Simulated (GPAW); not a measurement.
**How CdO (Monteponite) absorbs and reflects light**

Aim: the dielectric function of CdO (Monteponite), and the optical constants that follow from it.

Program: GPAW 26.7.0. Level of theory: DFT, PBE, plane-wave PAW (GPAW data sets), scalar-relativistic, RPA, optical limit. Results are calculated unless marked as measured.

## 1. The starting structure

It takes space group Fm-3m (No. 225, cubic). The conventional cell has a = 4.699 Å, b = 4.699 Å, c = 4.699 Å, α = 90.00°, β = 90.00°, γ = 90.00°. Nearest to Cd lie 6 O at 2.35 Å. Nearest to O lie 6 Cd at 2.35 Å. Farther neighbours and most contacts between anions are not listed.

Structure file:

```xyz
2
Lattice="0.0000 2.3495 2.3495 2.3495 0.0000 2.3495 2.3495 2.3495 0.0000" Properties=species:S:1:pos:R:3 pbc="T T T"
Cd    0.0000    0.0000    0.0000
O     2.3495    2.3495    2.3495
```

## 2. Dielectric function, RPA

Transitions between filled and empty bands, summed over the zone, give the optical response, so mesh, band count and broadening shape it.

The induced potential is part of this response.

Contents of df.py:

```python
from gpaw.response.df import DielectricFunction

df = DielectricFunction('full.gpw', frequencies={'type': 'nonlinear', 'domega0': 0.03, 'omega2': 8},
                        ecut=50,
                        eta=0.15,
                        nbands=24,
                        rate=0.05,
                        txt='df.txt')
for direction in ['x']:
    df.get_dielectric_function(xc='RPA', direction=direction, filename=f'df_{direction}.csv')
```

Started as:

```bash
OMP_NUM_THREADS=1 python df.py
```

Numbers of over 12 decimals in the logs are rounded to 6 here.

Output:

```text
Using integrator: PointIntegrator
NonLinearFrequencyDescriptor(from 0.000 to 58.501 eV, 485 points)
Nonperiodic BCs:  [False False False]
Using integrator: PointIntegrator
NonLinearFrequencyDescriptor(from 0.000 to 58.501 eV, 485 points)
Nonperiodic BCs:  [False False False]
Using integrator: PointIntegrator

Calculating chi0 body with:
    Ground state adapter containing:
    Number of spins: 1
    Number of kpoints: 2197
    Number of irreducible kpoints: 84
    Number of completely occupied states: 7
    Number of partially occupied states: 10

    Linear response parametrization:
    q_c: [0.0, 0.0, 0.0]
    Number of frequency points: 485
    Planewave cutoff: 50.0
    Number of bands: 24
    Number of planewaves: 15
    Broadening (eta): 0.15

Integrating chi0 body.

Symmetries of q_c:
    Direct symmetries (Uq -> q): 48
    Indirect symmetries (TUq -> q): 0
In total 48 allowed symmetries.

84 groups of equivalent kpoints. 96.176604% reduction.

Integral kind: spectral function

Calculating chi0 optical extensions with:
    Ground state adapter containing:
    Number of spins: 1
    Number of kpoints: 2197
    Number of irreducible kpoints: 84
    Number of completely occupied states: 7
    Number of partially occupied states: 10

    Linear response parametrization:
    Number of frequency points: 485
    Planewave cutoff: 50.0
    Number of bands: 24
    Number of planewaves: 15
    Broadening (eta): 0.15
Integrating chi0 head and wings.

Symmetries of q_c:
    Direct symmetries (Uq -> q): 48
    Indirect symmetries (TUq -> q): 0
In total 48 allowed symmetries.

84 groups of equivalent kpoints. 96.176604% reduction.

Integral kind: spectral function wings

Calculating drude chi0 with:
    Number of frequency points:485
    Plasma frequency decay rate: 0.05 eV

    Ground state adapter containing:
    Number of spins: 1
    Number of kpoints: 2197
    Number of irreducible kpoints: 84
    Number of completely occupied states: 7
    Number of partially occupied states: 10

Symmetries of q_c:
    Direct symmetries (Uq -> q): 48
    Indirect symmetries (TUq -> q): 0
In total 48 allowed symmetries.

84 groups of equivalent kpoints. 96.176604% reduction.

Integral kind: intraband
Plasma frequency:
[[1.06+0.j 0.  +0.j 0.  +0.j]
 [0.  +0.j 1.06+0.j 0.  -0.j]
 [0.  +0.j 0.  -0.j 1.06+0.j]]
```

It took 8.8 s on 1 thread of Arm Neoverse V1, shared host; peak memory 0.22 GiB.

Some rows of df_x.csv (energy; Re and Im without local fields; Re and Im with them):

```text
0.000000, 457.909107, 0.000000, 457.820090, 0.000000
0.429336, 0.643824, 1.522868, 0.555798, 1.523176
0.878195, 5.447232, 0.372293, 5.361950, 0.373867
1.347938, 7.335931, 1.031239, 7.259774, 1.039803
1.840057, 6.791396, 2.161070, 6.708497, 2.184263
2.356191, 6.981493, 3.047638, 6.897448, 3.089138
2.898142, 5.721507, 2.367168, 5.599835, 2.401084
3.467895, 4.993943, 3.391637, 4.840487, 3.446939
4.067647, 4.711773, 4.161408, 4.518528, 4.211031
4.699832, 3.773724, 4.381666, 3.528149, 4.388239
5.367152, 3.407879, 3.223409, 3.117931, 3.173089
6.072622, 3.810532, 3.348983, 3.458710, 3.141235
6.819608, 1.011983, 4.023367, 0.925563, 3.935503
7.611886, 2.372356, 2.832297, 2.156741, 2.658294
8.453705, 1.245267, 3.729130, 1.325841, 3.549588
9.349861, 0.875705, 2.415311, 0.734318, 2.371355
10.305790, 2.360167, 2.823116, 2.128504, 2.480083
11.327680, 2.345147, 3.115687, 2.230214, 2.609518
12.422601, 0.051355, 3.402840, 0.402078, 3.298180
13.598673, -0.757382, 2.263747, -0.688600, 2.360364
```

The Im ε, E ∥ x has structure finer than the step of the table below, so its rows give means over 0.5 eV, whole bins alone (the curve runs from 0.305 to 14.0 eV). Peaks (eV: height): 2.62: 4.01, 3.22: 4.19, 4.29: 4.56, 6.60: 5.39, 8.33: 3.83, 8.89: 3.84, 11.79: 4.05.

Sum at mesh points, not converged in k. Table of Im ε, E ∥ x by photon energy; means over each step:

```
photon energy (eV)  Im ε, E ∥ x
               1.0        0.442
               1.5         1.82
               2.0         2.30
               2.5         3.44
               3.0         3.22
               3.5         3.79
               4.0         4.12
               4.5         4.44
               5.0         3.92
               5.5         3.24
               6.0         3.40
               6.5         4.90
               7.0         3.48
               7.5         2.71
               8.0         3.13
               8.5         3.43
               9.0         3.37
               9.5         2.28
              10.0         1.93
              10.5         2.60
              11.0         2.46
              11.5         3.32
              12.0         3.69
              12.5         3.26
              13.0         3.52
              13.5         2.50
```

Values under 1 per cm are given as 1; sum at mesh points, not converged in k. The absorption coefficient, E ∥ x by photon energy:

```
photon energy (eV)  absorption coefficient, E ∥ x (1/cm)
               0.5                                 17381
               1.0                                  8175
               1.5                                 63086
               2.0                                 1.0e5
               2.5                                 1.8e5
               3.0                                 1.7e5
               3.5                                 2.6e5
               4.0                                 3.6e5
               4.5                                 4.7e5
               5.0                                 5.5e5
               5.5                                 4.6e5
               6.0                                 4.9e5
               6.5                                 8.0e5
               7.0                                 7.5e5
               7.5                                 6.1e5
               8.0                                 7.1e5
               8.5                                 9.3e5
               9.0                                 1.1e6
               9.5                                 8.6e5
              10.0                                 6.7e5
              10.5                                 9.3e5
              11.0                                 9.0e5
              11.5                                 1.1e6
              12.0                                 1.5e6
              12.5                                 1.5e6
              13.0                                 1.8e6
              13.5                                 1.8e6
```

The reflectivity at normal incidence, E ∥ x has structure finer than the step of the table below, so its rows give means over 0.5 eV, whole bins alone (the curve runs from 0.305 to 14.0 eV). Peaks (eV: height): 2.39: 22.9, 3.14: 23.0, 6.66: 26.9, 8.39: 20.5, 9.02: 22.8, 13.25: 32.8.

Sum at mesh points, not converged in k. The reflectivity at normal incidence, E ∥ x by photon energy; means over each step:

photon energy (eV), reflectivity at normal incidence, E ∥ x (%) and a bar from the least value:
```
      1.0       17.2 ##########
      1.5       21.3 ################
      2.0       20.6 ###############
      2.5       22.2 ##################
      3.0       20.9 ################
      3.5       21.0 ################
      4.0       21.5 #################
      4.5       21.8 #################
      5.0       19.7 ##############
      5.5       17.0 ##########
      6.0       17.8 ###########
      6.5       24.3 #####################
      7.0       20.0 ##############
      7.5       14.6 ######
      8.0       16.3 #########
      8.5       18.7 ############
      9.0       20.9 ################
      9.5       14.5 ######
     10.0       10.5 
     10.5       14.0 #####
     11.0       13.2 ####
     11.5       17.4 ##########
     12.0       22.5 ##################
     12.5       22.1 ##################
     13.0       27.1 #########################
     13.5       30.4 ##############################
```

The loss function −Im 1/ε at q → 0, E ∥ x has structure finer than the step of the table below, so its rows give means over 0.25 eV, whole bins alone (the curve runs from 0.305 to 14.0 eV). Peaks (eV: height): 0.429: 0.579, 5.125: 0.204, 7.323: 0.296, 9.617: 0.385.

Sum at mesh points, not converged in k. Loss function −Im 1/ε at q → 0, E ∥ x against energy loss; means over each step:

energy loss (eV), loss function −Im 1/ε at q → 0, E ∥ x and a bar:
```
     0.50      0.255 ##################
     0.75      0.022 #
     1.00      0.012 
     1.25      0.015 
     1.50      0.039 ##
     1.75      0.046 ###
     2.00      0.054 ###
     2.25      0.048 ###
     2.50      0.068 ####
     2.75      0.089 ######
     3.00      0.065 ####
     3.25      0.091 ######
     3.50      0.095 ######
     3.75      0.100 ######
     4.00      0.106 #######
     4.25      0.116 ########
     4.50      0.134 #########
     4.75      0.145 ##########
     5.00      0.182 ############
     5.25      0.181 ############
     5.50      0.159 ###########
     5.75      0.159 ###########
     6.00      0.154 ##########
     6.25      0.131 #########
     6.50      0.152 ##########
     6.75      0.213 ###############
     7.00      0.261 ##################
     7.25      0.280 ####################
     7.50      0.257 ##################
     7.75      0.221 ###############
     8.00      0.220 ###############
     8.25      0.207 ##############
     8.50      0.253 ##################
     8.75      0.240 #################
     9.00      0.272 ###################
     9.25      0.365 ##########################
     9.50      0.381 ###########################
     9.75      0.375 ###########################
    10.00      0.338 ########################
    10.25      0.243 #################
    10.50      0.270 ###################
    10.75      0.285 ####################
    11.00      0.283 ####################
    11.25      0.241 #################
    11.50      0.202 ##############
    11.75      0.221 ###############
    12.00      0.264 ##################
    12.25      0.285 ####################
    12.50      0.305 ######################
    12.75      0.296 #####################
    13.00      0.271 ###################
    13.25      0.306 ######################
    13.50      0.373 ###########################
    13.75      0.421 ##############################
```

The Im ε, E ∥ x has structure finer than the step of the table below, so its rows give means over 0.25 eV, whole bins alone (the curve runs from 0.305 to 14.0 eV). Peaks (eV: height): without local fields 2.624: 3.95, 3.220: 4.13, 4.793: 4.55, 6.602: 5.62, 8.330: 4.14, 8.895: 3.95, 11.710: 4.61; with local fields 2.624: 4.01, 3.220: 4.19, 4.290: 4.56, 6.602: 5.39, 8.330: 3.83, 8.895: 3.84, 11.787: 4.05.

Sum at mesh points, not converged in k. Table of Im ε, E ∥ x by photon energy; means over each step:

```
photon energy (eV)  without local fields  with local fields
              0.50                  1.15               1.15
              0.75                 0.446              0.447
              1.00                 0.401              0.403
              1.25                 0.731              0.737
              1.50                  2.10               2.12
              1.75                  2.09               2.11
              2.00                  2.46               2.48
              2.25                  2.42               2.45
              2.50                  3.58               3.63
              2.75                  3.19               3.24
              3.00                  2.98               3.02
              3.25                  4.02               4.08
              3.50                  3.52               3.58
              3.75                  3.87               3.93
              4.00                  4.10               4.15
              4.25                  4.38               4.42
              4.50                  4.39               4.42
              4.75                  4.44               4.44
              5.00                  4.04               4.03
              5.25                  3.13               3.09
              5.50                  3.33               3.25
              5.75                  3.52               3.42
              6.00                  3.41               3.24
              6.25                  4.45               4.10
              6.50                  5.37               5.07
              6.75                  4.61               4.49
              7.00                  3.47               3.36
              7.25                  3.09               3.00
              7.50                  2.72               2.58
              7.75                  3.18               2.96
              8.00                  3.32               3.03
              8.25                  3.91               3.57
              8.50                  3.57               3.40
              8.75                  3.53               3.39
              9.00                  3.58               3.54
              9.25                  2.64               2.62
              9.50                  2.34               2.28
              9.75                  2.23               2.09
             10.00                  2.00               1.83
             10.25                  2.54               2.25
             10.50                  3.01               2.67
             10.75                  2.94               2.56
             11.00                  2.82               2.43
             11.25                  2.96               2.51
             11.50                  4.02               3.34
             11.75                  4.51               3.99
             12.00                  3.89               3.67
             12.25                  3.58               3.42
             12.50                  3.31               3.23
             12.75                  3.37               3.31
             13.00                  3.58               3.65
             13.25                  2.89               3.07
             13.50                  2.37               2.47
             13.75                  2.09               2.16
```

From ε follow the optical constants at some laser and lamp lines:

```
wavelength (nm)     n      k  R (%)     1/α
           1550  2.23  0.089   14.6  1.4 µm
           1064  2.55  0.103   19.2  821 nm
            800  2.68  0.489   22.2  130 nm
            532  2.69  0.538   22.6   79 nm
            450  2.29  0.696   19.0   51 nm
            248  1.89  1.081   20.6   18 nm
            193  2.11  1.154   23.3   13 nm
```

A polished face would reflect 21 % of daylight and look grey (CIE x = 0.309, y = 0.339 under D65).

## 3. Outcome

At this level (PBE, RPA) CdO is a metal. The mesh is too coarse to trust the carriers' weight, the reflectivity or the colour to better than tens of per cent. A polished face would reflect 21 % of daylight and look grey (CIE x = 0.309, y = 0.339 under D65). The carriers' damping of 0.05 eV is typed, not computed; it shapes the response at the lowest energies. In this version of GPAW the matrix elements of the optical limit are incomplete, which can lower ε − 1 by up to a tenth where first-row anions or d states rule, and shift it by more in d metals. GPAW's carrier term has the form −ωp²/(ω + i·rate)², which damps like twice the rate and fails at low energy, so the curves leave the lowest energies out. The sum runs over mesh points 0.18 Å⁻¹ apart with no interpolation, so peaks are partly noise of the mesh, and the Drude plasma energy, a sum over the Fermi surface, isn't converged.

[Machine, clock and banner lines and Python warnings are left out of the logs.]

[Logs are printed without paths, hosts, clocks, repeated set-up lines and the standing remarks that a program may print on its own settings, such as how far it seeks lower states.]

[Hosts, paths, dates, database ids (printed as entryN), source tags and the programs' standing remarks are cut or masked in the printed files.]
